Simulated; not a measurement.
# AlGaN2 (P3m1): Ga_i (6-fold void), q = +2

One charge state (+2) of a self-interstitial in AlGaN2 (P3m1), run in a cell of 72 host atoms with 1 Ga put in.

Method: plane-wave PAW DFT, PBEsol; relaxation and single points of a defect supercell at fixed charge in a uniform background.

## Step 1: The starting structure

The cell holds 73 atoms: 18 Al, 19 Ga and 36 N. Cell: a = 9.440 Å, b = 9.440 Å, c = 10.193 Å, α = 90.0°, β = 90.0°, γ = 120.0°. It derives from AlGaN2 (space group P3m1). Nearest the centre at fractional (0.209, 0.271, 0.152): Ga73 at 0.00 Å, N3 at 1.86 Å, N11 at 1.86 Å, Al37 at 1.86 Å, Ga2 at 1.86 Å, Ga10 at 1.86 Å, N36 at 1.93 Å, N51 at 2.80 Å. The cell carries charge +2.

As a file:

```xyz
73
Lattice="9.4401 0.0000 0.0000 -4.7200 8.1753 0.0000 0.0000 0.0000 10.1926" Properties=species:S:1:pos:R:3 pbc="T T T"
Al    0.0000    0.0000    5.0939
Ga    1.5733    0.9084    2.5339
N     1.5733    0.9084    0.5736
N     0.0000    0.0000    3.1959
Al    0.0000    0.0000   10.1902
Ga    1.5733    0.9084    7.6302
N     1.5733    0.9084    5.6700
N     0.0000    0.0000    8.2923
Al   -1.5733    2.7251    5.0939
Ga    0.0000    3.6335    2.5339
N     0.0000    3.6335    0.5736
N    -1.5733    2.7251    3.1959
Al   -1.5733    2.7251   10.1902
Ga    0.0000    3.6335    7.6302
N     0.0000    3.6335    5.6700
N    -1.5733    2.7251    8.2923
Al   -3.1467    5.4502    5.0939
Ga   -1.5733    6.3586    2.5339
N    -1.5733    6.3586    0.5736
N    -3.1467    5.4502    3.1959
Al   -3.1467    5.4502   10.1902
Ga   -1.5733    6.3586    7.6302
N    -1.5733    6.3586    5.6700
N    -3.1467    5.4502    8.2923
Al    3.1467    0.0000    5.0939
Ga    4.7200    0.9084    2.5339
N     4.7200    0.9084    0.5736
N     3.1467    0.0000    3.1959
Al    3.1467    0.0000   10.1902
Ga    4.7200    0.9084    7.6302
N     4.7200    0.9084    5.6700
N     3.1467    0.0000    8.2923
Al    1.5733    2.7251    5.0939
Ga    3.1467    3.6335    2.5339
N     3.1467    3.6335    0.5736
N     1.5733    2.7251    3.1959
Al    1.5733    2.7251   10.1902
Ga    3.1467    3.6335    7.6302
N     3.1467    3.6335    5.6700
N     1.5733    2.7251    8.2923
Al    0.0000    5.4502    5.0939
Ga    1.5733    6.3586    2.5339
N     1.5733    6.3586    0.5736
N     0.0000    5.4502    3.1959
Al    0.0000    5.4502   10.1902
Ga    1.5733    6.3586    7.6302
N     1.5733    6.3586    5.6700
N     0.0000    5.4502    8.2923
Al    6.2934    0.0000    5.0939
Ga    7.8667    0.9084    2.5339
N     7.8667    0.9084    0.5736
N     6.2934    0.0000    3.1959
Al    6.2934    0.0000   10.1902
Ga    7.8667    0.9084    7.6302
N     7.8667    0.9084    5.6700
N     6.2934    0.0000    8.2923
Al    4.7200    2.7251    5.0939
Ga    6.2934    3.6335    2.5339
N     6.2934    3.6335    0.5736
N     4.7200    2.7251    3.1959
Al    4.7200    2.7251   10.1902
Ga    6.2934    3.6335    7.6302
N     6.2934    3.6335    5.6700
N     4.7200    2.7251    8.2923
Al    3.1467    5.4502    5.0939
Ga    4.7200    6.3586    2.5339
N     4.7200    6.3586    0.5736
N     3.1467    5.4502    3.1959
Al    3.1467    5.4502   10.1902
Ga    4.7200    6.3586    7.6302
N     4.7200    6.3586    5.6700
N     3.1467    5.4502    8.2923
Ga    0.6945    2.2177    1.5518
```

The host's dielectric constants go in as inputs: (5.11, 5.11, 5.28) for the electrons alone, (9.11, 9.11, 10.27) with the ions, from a response run on this crystal (DFPT, PBEsol) at that run's own cell.

The cell's shortest repeat is 9.4 Å.

The total moment is held at 1 μB.

## Step 2: Relaxation, PBEsol

Each atom starts 0.05 Å or so off its site in a random direction: a symmetric start keeps its symmetry, and would miss off-centre moves and Jahn–Teller distortions. Forces are taken at one point at (¼, ¼, ¼). The cell holds 2 electrons fewer than the neutral one, with a uniform background that keeps it neutral on the whole. The electron count is odd, so at least one spin is unpaired; this run locks the moment at 1 μB.

qp2_M1.relax/input.yaml reads:

```yaml
crystal:
  lattice:
    - [3.14668549, 0.0, 0.0]
    - [-1.57334275, 2.72510957, 0.0]
    - [0.0, 0.0, 5.09631801]
  atoms:
    - { symbol: Al, position: [0.0, 0.0, 0.99952902] }
    - { symbol: Ga, position: [0.66666667, 0.33333333, 0.4972043] }
    - { symbol: "N", position: [0.66666667, 0.33333333, 0.11255905] }
    - { symbol: "N", position: [0.0, 0.0, 0.62710764] }
  supercell: [3, 3, 2]
  defects:
    - { interstitial: { symbol: Ga, position: [0.209209, 0.271271, 0.152244] } }
total_charge: 2
basis:
  ecutwfc: 420
  xc_grid: 2
hamiltonian:
  xc: pbesol
kpoints:
  mp_grid: { grid: [1, 1, 1], shift: [0.25, 0.25, 0.25] }
magnetization:
  spin_polarized: true
  initial_magnetization: 1
  spin_locking: { lock_magnetization: hard }
scf:
  occupations: { method: fixed }
  max_iter: 60
output:
  forces: true
  charged_corrections: { epsilon: [5.11, 5.11, 5.28], static_epsilon: [9.11, 9.11, 10.27] }
relax:
  f_tol: 0.02
  max_steps: 80
  random_displacement: { amplitude: 0.05, seed: 7774 }
checkpoint:
  write: "../qp2_M1.relax.run"
  compress: false
  write_wavefunctions: true
  write_every: 100000
```

The run is started by

```console
$ dft run input.yaml --threads 4 --pin off --max-ram 7536MiB --backend cpu --events-out ev --progress --plain --runs-dir out
```

Numbers of over 12 decimals in the logs are rounded to 6 here.

Output:

```text
[... repeated set-up lines and file paths are left out, and long positions are rounded to six places ...]
Engine: dft, aarch64-unknown-linux-gnu
Pseudopotentials: kind: paw
Pseudopotential: Al, paw, valence charge 3, recommended cutoff 420 eV (normal), Al.paw
Pseudopotential: Ga, paw, valence charge 13, recommended cutoff 420 eV (normal), Ga.paw
Pseudopotential: N, paw, valence charge 5, recommended cutoff 420 eV (normal), N.paw
Functional definition: PBEsol
  exchange = pbesol_x
  correlation = pbesol_c
Crystal: 73 atoms, lattice volume = 786.622 Å³
Basis set: ecut = 420 eV, 15335 PW (Γ), exchange–correlation on 128×128×144 points (8 copies of the dense FFT grid, shifted against one another)
Bands: 313, of which v1, the nominal top of the filled ones, is band 240 counted from 1 (239 counted from 0)
Symmetry: 1 space group operations
k-points: 1
Non-local potential: Al, projectors of the file, l = 0: 2, l = 1: 2, l = 2: 1
Non-local potential: Ga, projectors of the file, l = 0: 2, l = 1: 2, l = 2: 3, l = 3: 1
Non-local potential: N, projectors of the file, l = 0: 2, l = 1: 2, l = 2: 1
PAW form: soft (Blöchl's): semilocal exchange-correlation on the pseudo side does not see the compensation charge
PAW frozen core: Al, regenerated for the run's functional, and the local potential with it (the file was generated under x = pbe(κ = 0.804, μ = 0.219515), c = pbe(β = 0.066725))
PAW frozen core: Ga, regenerated for the run's functional, and the local potential with it (the file was generated under x = pbe(κ = 0.804, μ = 0.219515), c = pbe(β = 0.066725))
PAW frozen core: N, regenerated for the run's functional, and the local potential with it (the file was generated under x = pbe(κ = 0.804, μ = 0.219515), c = pbe(β = 0.066725))
PAW one-centre angular grid: Al, 110 points (default); XC on 64 Gauss nodes
PAW one-centre angular grid: Ga, 590 points (default); XC on 64 Gauss nodes
PAW one-centre angular grid: N, 110 points (default); XC on 64 Gauss nodes
Initial density: superposition of atomic densities (chi_scale 0.1, normalization cell, long waves kept (reshape's long-wave potential 0.34 eV rms))
Starting moments: Σ|m| = 1 μB on 73 of 73 sites
Initial wavefunctions: pseudopotential atomic-orbital guess
Functional: x = pbesol(κ = 0.804, μ = 0.123457), c = pbesol(β = 0.046)
SCF iter   1: F=—  HF=-94300.465410 eV  |F-HF|=—  |Δ(HF+E_count)|=         —  Δρ=6.01e-2 (↑5.96e-2 ↓6.01e-2)  dr2=1.15e2  dr2_m=1.31e-1  M=1.000 μB ∫|m|=1.051 μB  β_m=0.30  ethr=3.10e-3  ⟨swp⟩=5.0  Hψ=2068  notcnv=0  defer=142
preconditioner: auto → Resta (q_TF=auto, 2.512 Å⁻¹)  ε∞=3.9  [insulator: Δε(μ)=1.266 eV  Ē_g=16.910 eV  n_scr=212 (ndim 8)  ℏωp=29.0 eV  f_vac=0.000  ε∞_Penn≈3.9]
spin=Collinear: Resta preconditioning applied to the charge; magnetization (m = ρ↑ − ρ↓) channel mixes plain (no charge-response kernel on spin).
SCF iter   2: F=—  HF=-94275.045962 eV  |F-HF|=—  |Δ(HF+E_count)|=    2.54e1  Δρ=3.35e-2 (↑3.31e-2 ↓3.35e-2)  dr2=3.46e1  dr2_m=6.32e-2  M=1.000 μB ∫|m|=1.053 μB  β_m=0.46  ethr=3.10e-3  ⟨swp⟩=3.0  Hψ=1127  notcnv=0  defer=143
SCF iter   3: F=—  HF=-94264.539888 eV  |F-HF|=—  |Δ(HF+E_count)|=    1.05e1  Δρ=1.16e-2 (↑1.15e-2 ↓1.16e-2)  dr2=3.02e0  dr2_m=8.84e-3  M=1.000 μB ∫|m|=1.076 μB  β_m=0.67  ethr=3.10e-3  ⟨swp⟩=3.0  Hψ=970  notcnv=0  defer=141
SCF iter   4: F=—  HF=-94263.731558 eV  |F-HF|=—  |Δ(HF+E_count)|=   8.08e-1  Δρ=2.03e-3 (↑2.03e-3 ↓1.99e-3)  dr2=9.48e-2  dr2_m=2.19e-4  M=1.000 μB ∫|m|=1.102 μB  β_m=0.81  ethr=6.30e-4  ⟨swp⟩=4.0  Hψ=1129  notcnv=0  defer=143
SCF iter   5: F=—  HF=-94263.758545 eV  |F-HF|=—  |Δ(HF+E_count)|=   2.70e-2  Δρ=1.23e-3 (↑1.23e-3 ↓1.20e-3)  dr2=4.09e-2  dr2_m=5.63e-5  M=1.000 μB ∫|m|=1.103 μB  β_m=0.73  ethr=1.98e-5  ⟨swp⟩=3.0  Hψ=975  notcnv=0  defer=143
SCF iter   6: F=—  HF=-94263.751018 eV  |F-HF|=—  |Δ(HF+E_count)|=   7.53e-3  Δρ=2.29e-4 (↑2.29e-4 ↓2.25e-4)  dr2=1.45e-3  dr2_m=3.50e-6  M=1.000 μB ∫|m|=1.105 μB  β_m=0.75  ethr=8.54e-6  ⟨swp⟩=3.0  Hψ=971  notcnv=0  defer=143
SCF iter   7: F=—  HF=-94263.751791 eV  |F-HF|=—  |Δ(HF+E_count)|=   7.74e-4  Δρ=8.81e-5 (↑8.81e-5 ↓8.67e-5)  dr2=2.33e-4  dr2_m=1.55e-7  M=1.000 μB ∫|m|=1.105 μB  β_m=0.74  ethr=3.03e-7  ⟨swp⟩=2.0  Hψ=1106  notcnv=0  defer=143
SCF iter   8: F=—  HF=-94263.751823 eV  |F-HF|=—  |Δ(HF+E_count)|=   3.17e-5  Δρ=4.32e-5 (↑4.28e-5 ↓4.32e-5)  dr2=5.17e-5  dr2_m=2.99e-8  M=1.000 μB ∫|m|=1.105 μB  β_m=0.77  ethr=4.86e-8  ⟨swp⟩=2.0  Hψ=967  notcnv=0  defer=143
SCF iter   9: F=-94263.751832 eV  HF=-94263.751833 eV  |F-HF|=7.42e-7  |Δ(HF+E_count)|=   1.00e-5  Δρ=1.60e-5 (↑1.59e-5 ↓1.60e-5)  dr2=8.87e-6  dr2_m=1.25e-8  M=1.000 μB ∫|m|=1.105 μB  ethr=2.09e-9  ⟨swp⟩=2.0  Hψ=2079  notcnv=0
SCF 1 converged in 9 iterations: F = -94263.751832 eV  dr2 = 8.87e-6
  greatest PAW one-centre occupation: 0.997 electrons in one spin orbital (limit 2), on the Ga atom at site 72 (counted from 0), in its partial waves of l = 2
relax step   1: F+E_penalty+E_count = -94263.75183202 eV  Δ(F+E_penalty+E_count) = +0.000e0 eV  max|allowed force component| = 1.441e1 eV/Å  Δτ_max = 0.0000 Å  (9 SCF iters, dr2 threshold 1.00e-5 eV, accepted)
[... the SCF cycles and remarks between the steps are left out from here to the last step ...]
relax step   2: F+E_penalty+E_count = -94272.51771465 eV  Δ(F+E_penalty+E_count) = -8.766e0 eV  max|allowed force component| = 5.040e0 eV/Å  Δτ_max = 0.1957 Å  (7 SCF iters, dr2 threshold 1.00e-4 eV, accepted)
relax step   3: F+E_penalty+E_count = -94275.83828060 eV  Δ(F+E_penalty+E_count) = -3.321e0 eV  max|allowed force component| = 1.631e0 eV/Å  Δτ_max = 0.1926 Å  (7 SCF iters, dr2 threshold 1.00e-4 eV, accepted)
relax step   4: F+E_penalty+E_count = -94276.41507440 eV  Δ(F+E_penalty+E_count) = -5.768e-1 eV  max|allowed force component| = 5.457e-1 eV/Å  Δτ_max = 0.2000 Å  (6 SCF iters, dr2 threshold 1.00e-4 eV, accepted)
relax step   5: F+E_penalty+E_count = -94276.66706722 eV  Δ(F+E_penalty+E_count) = -2.520e-1 eV  max|allowed force component| = 2.594e-1 eV/Å  Δτ_max = 0.2000 Å  (7 SCF iters, dr2 threshold 3.12e-5 eV, accepted)
relax step   6: F+E_penalty+E_count = -94276.73331210 eV  Δ(F+E_penalty+E_count) = -6.624e-2 eV  max|allowed force component| = 1.705e-1 eV/Å  Δτ_max = 0.1416 Å  (7 SCF iters, dr2 threshold 7.53e-6 eV, accepted)
relax step   7: F+E_penalty+E_count = -94276.75111939 eV  Δ(F+E_penalty+E_count) = -1.781e-2 eV  max|allowed force component| = 1.677e-1 eV/Å  Δτ_max = 0.1160 Å  (7 SCF iters, dr2 threshold 6.56e-6 eV, accepted)
relax step   8: F+E_penalty+E_count = -94276.75977780 eV  Δ(F+E_penalty+E_count) = -8.658e-3 eV  max|allowed force component| = 7.419e-2 eV/Å  Δτ_max = 0.0454 Å  (5 SCF iters, dr2 threshold 1.21e-5 eV, accepted)
relax step   9: F+E_penalty+E_count = -94276.76134823 eV  Δ(F+E_penalty+E_count) = -1.570e-3 eV  max|allowed force component| = 2.978e-2 eV/Å  Δτ_max = 0.0355 Å  (6 SCF iters, dr2 threshold 1.08e-6 eV, accepted)
relax step  10: F+E_penalty+E_count = -94276.76129629 eV  Δ(F+E_penalty+E_count) = +5.194e-5 eV  max|allowed force component| = 4.824e-2 eV/Å  Δτ_max = 0.0084 Å  (6 SCF iters, rejected (line search))
relax step  11: F+E_penalty+E_count = -94276.76134829 eV  Δ(F+E_penalty+E_count) = -6.024e-8 eV  max|allowed force component| = 2.985e-2 eV/Å  Δτ_max = 0.0000 Å  (6 SCF iters, accepted)
relax step  12: F+E_penalty+E_count = -94276.76129329 eV  Δ(F+E_penalty+E_count) = +5.500e-5 eV  max|allowed force component| = 4.841e-2 eV/Å  Δτ_max = 0.0085 Å  (6 SCF iters, rejected (line search))
SCF iter   1: F=—  HF=-94276.761209 eV  |F-HF|=—  |Δ(HF+E_count)|=         —  Δρ=1.92e-4 (↑1.79e-4 ↓1.92e-4)  dr2=6.12e-4  dr2_m=3.03e-6  M=1.000 μB ∫|m|=1.127 μB  β_m=0.30  ethr=1.18e-6  ⟨swp⟩=4.0  Hψ=1325  notcnv=0  defer=143
SCF iter   2: F=—  HF=-94276.761100 eV  |F-HF|=—  |Δ(HF+E_count)|=   1.09e-4  Δρ=1.35e-4 (↑1.26e-4 ↓1.35e-4)  dr2=3.16e-4  dr2_m=1.54e-6  M=1.000 μB ∫|m|=1.127 μB  β_m=0.65  ethr=1.28e-7  ⟨swp⟩=1.0  Hψ=642  notcnv=0  defer=134
SCF iter   3: F=—  HF=-94276.760992 eV  |F-HF|=—  |Δ(HF+E_count)|=   1.08e-4  Δρ=1.57e-5 (↑1.54e-5 ↓1.57e-5)  dr2=6.06e-6  dr2_m=1.02e-8  M=1.000 μB ∫|m|=1.127 μB  β_m=0.69  ethr=6.60e-8  ⟨swp⟩=2.0  Hψ=929  notcnv=0  defer=134
SCF iter   4: F=—  HF=-94276.761708 eV  |F-HF|=—  |Δ(HF+E_count)|=   7.16e-4  Δρ=7.14e-6 (↑7.14e-6 ↓7.06e-6)  dr2=1.30e-6  dr2_m=1.04e-9  M=1.000 μB ∫|m|=1.127 μB  β_m=0.71  ethr=1.26e-9  ⟨swp⟩=2.0  Hψ=971  notcnv=0  defer=134
SCF iter   5: F=—  HF=-94276.761707 eV  |F-HF|=—  |Δ(HF+E_count)|=   2.40e-7  Δρ=3.17e-6 (↑3.17e-6 ↓3.16e-6)  dr2=3.05e-7  dr2_m=1.40e-10  M=1.000 μB ∫|m|=1.127 μB  β_m=0.67  ethr=2.71e-10  ⟨swp⟩=2.0  Hψ=964  notcnv=0  defer=134
SCF iter   6: F=-94276.761707 eV  HF=-94276.761707 eV  |F-HF|=8.02e-9  |Δ(HF+E_count)|=   5.24e-8  Δρ=7.48e-7 (↑7.48e-7 ↓7.37e-7)  dr2=1.84e-8  dr2_m=2.08e-11  M=1.000 μB ∫|m|=1.127 μB  ethr=2.09e-11  ⟨swp⟩=3.0  Hψ=1592  notcnv=0
SCF 13 converged in 6 iterations: F = -94276.761707 eV  dr2 = 1.84e-8
relax step  13: F+E_penalty+E_count = -94276.76170725 eV  Δ(F+E_penalty+E_count) = -3.590e-4 eV  max|allowed force component| = 1.043e-2 eV/Å  Δτ_max = 0.0042 Å  (6 SCF iters, accepted)
NSCF: frozen V_eff on 1 k-points
the band table was solved once a step of the walk had ended and its energy, with any forces and stress, was formed, with the checks that follow a solve (2615 applications of the Hamiltonian). They found nothing against the state; [...]
SCF converged after 6 iterations
Stability checked in part: among states of this total moment the steps that led to this state did not find it unstable. No probe was made; neither looks for a lower state of another moment (fixed_total_moment; see scf.lower_state_search)
Magnetization: 1.0000 μB (240.0000 up, 239.0000 down)
Absolute magnetization: 1.0971 μB (∫|ρ↑−ρ↓|, with the PAW one-centre terms)
Spin contamination: 0.0014 ħ² per cell (⟨S²⟩ above its minimum at these occupations)
Per-site moments (μB) at R_I (Å): [(0.000736703, 0.776831), (0.00231643, 0.768102), (0.041188, 0.813550), [... 70 left out ...]
Free energy (F): -94276.761707 eV
Harris-Foulkes:  -94276.761707 eV  (|F-HF|=8.02e-9)
Internal energy: -94276.761707 eV  (E = F + TS)
E sigma→0 (E₀):  -94276.761707 eV
Fermi energy:    10.657677 (↑ 10.657677, ↓ 8.433328) eV
--- Per-component energies (eV) ---
  E_band       = 48.449205
  E_kinetic    = 7402.118241
  E_local      = -47994.626455  (includes V_loc(G=0)·N_el)
  E_nonlocal   = 9985.340903
  E_hartree    = 21867.543728
  E_xc         = -4169.487937
  E_vxc        = -4389.213676  (∫ρ·V_xc dr)
  E_paw        = -49710.986220  (= ΣΔE_a)
  E_vpaw       = -8690.259914  (= ΣTr[D̂ρ^β])
  E_aug_tail   = 0.001902  (compensation charges beyond the density's cutoff)
  E_ewald      = -31674.418507
  E_core_change = 17.752639  (= ΣΔE_core)
  E_smearing   = -0.000000  (= −TS)
  E_closure    = 0.000000  (closes the sum)
  E_deformation_potential = 35.999464  (in the stress; not in F)
  Σ components = -94276.761707   (vs F -94276.761707, Δ=0.00e0)
--- Forces (eV/Å), atoms counted from 1 ---
  atom   1  Al    -0.00001452     0.00140684    -0.00167558
  atom   2  Ga    -0.00039626     0.00282418     0.00014619
  atom   3  N      0.00017792    -0.00060422    -0.00103843
  [... 1 atom left out ...]
  atom   5  Al    -0.00000268     0.00197563     0.00239484
  [... 4 atoms left out ...]
  atom  10  Ga    -0.00005462     0.01042468     0.00004048
  atom  11  N     -0.00048741     0.00315773     0.00023007
  [... 1 atom left out ...]
  atom  13  Al    -0.00072466    -0.00299545     0.00055714
  [... 22 atoms left out ...]
  atom  36  N      0.00857594    -0.00338902    -0.00335989
  atom  37  Al     0.00111857    -0.00270111    -0.00008018
  [... 13 atoms left out ...]
  atom  51  N     -0.00053454    -0.00106984    -0.00063475
  [... 21 atoms left out ...]
  atom  73  Ga     0.00024605    -0.00437356     0.00035259
  max |Σ_I F_I| component: 7.80e-5 eV/Å
--- Charged-cell corrections in eV (Makov–Payne, q = +2.000 e, ε = [9.110, 9.110, 10.270]) ---
  F (periodic)     = -94276.761707  (uncorrected; the corrections below are reported, never added to it)
  E_corr1          = +0.938709  (monopole, q²α_M/2ε̄L, of the cell on which ε is isotropic)
  F Makov-Payne    = -94275.822999  (F + E_corr1; no measured alignment; for a localised charge, not one spread in a band: unchecked)
  no potential alignment in this run, which stands beside a crystal: run the host's input off dft write-host-input, and read the two finished runs by dft place-levels (neither reads a slab, a wire or a sheet, whose cell leaves a vacuum)
--- Band table (eV) ---
  k-point 0 ↑: bands = ["-6.9656", "-6.6982", "-6.6132", "-6.5525", [... 305 left out ...] "17.9187", "17.9738", "18.0508", "18.0627"]
  k-point 0 ↓: bands = ["-6.9061", "-6.6680", "-6.5748", "-6.5279", [... 305 left out ...] "17.9298", "17.9921", "18.0611", "18.0736"]
--- Relaxed structure (13 steps of the walk, 11 accepted, 0 SCFs on fresh bases) ---
  F+E_penalty+E_count = -94276.76170725 eV   max|allowed force component| = 1.043e-2 eV/Å
  atoms:
    - { symbol: Al, position: [-0.000156, -0.003076, 0.503577] }
    - { symbol: Ga, position: [0.226673, 0.103831, 0.266144] }
    - { symbol: N, position: [0.223522, 0.120384, 0.054770] }
    [... 1 atom left out ...]
    - { symbol: Al, position: [-0.003463, -0.009482, 0.991013] }
    [... 4 atoms left out ...]
    - { symbol: Ga, position: [0.223873, 0.446357, 0.312860] }
    - { symbol: N, position: [0.221927, 0.440436, 0.024186] }
    [... 1 atom left out ...]
    - { symbol: Al, position: [-0.007459, 0.344007, 0.976455] }
    [... 22 atoms left out ...]
    - { symbol: N, position: [0.343612, 0.330745, 0.325602] }
    - { symbol: Al, position: [0.354654, 0.344441, 0.976376] }
    [... 13 atoms left out ...]
    - { symbol: N, position: [0.899767, 0.119912, 0.054363] }
    [... 21 atoms left out ...]
    - { symbol: Ga, position: [0.129463, 0.256052, 0.135747] }
```

Run time: 5.1 min. Hardware: 4 threads of Arm Neoverse V1, shared host; peak memory 2.8 GiB.

The steps of the relaxation:

```csv
step,energy less that of the first step (eV),largest force component (eV/Å)
1,0.0000,14.4085
2,-8.7659,5.0400
3,-12.0864,1.6314
4,-12.6632,0.5457
5,-12.9152,0.2594
6,-12.9815,0.1705
7,-12.9993,0.1677
8,-13.0079,0.0742
9,-13.0095,0.0298
10,-13.0095,0.0482
11,-13.0095,0.0298
12,-13.0095,0.0484
13,-13.0099,0.0104
```

Relaxation steps 10, 12 were tried and not accepted.

The atoms that moved most (Å, from the sites as typed, ahead of the random displacement, the mean shift of all atoms taken out):

```csv
atom,dx,dy,dz,length
Ga73,-0.683,-0.127,-0.169,0.715
Ga10,0.004,0.013,0.654,0.654
N11,0.014,-0.035,-0.328,0.330
Al37,0.147,0.088,-0.239,0.294
Al13,-0.123,0.085,-0.239,0.282
Ga2,0.074,-0.062,0.178,0.202
Ga50,-0.061,-0.065,0.174,0.195
N40,0.041,0.008,-0.172,0.177
```

The largest force component ends at 0.0104 eV/Å, within the tolerance of 0.02 eV/Å. The energy fell by 13.01 eV, counted from the randomly displaced start.

Neighbours of Ga73 at the end:

```csv
atom,distance (Å)
N11,1.888
N3,2.061
N51,2.063
Ga10,2.383
Ga2,2.448
Ga50,2.453
Al13,2.464
Al37,2.466
```

[end of part 1 of 2]

[Logs are printed without paths, hosts, clocks, repeated set-up lines and the standing remarks that a program may print on its own settings, such as how far it seeks lower states.]

[Hosts, paths, dates, database ids (printed as entryN), source tags and the programs' standing remarks are cut or masked in the printed files.]

[A defect's name tells the site on which it was built; relaxed atoms can leave that site.]

[For some hosts the program warned that the k-mesh of the response run may be too coarse for force constants and the static dielectric constant; such warnings are not shown here.]
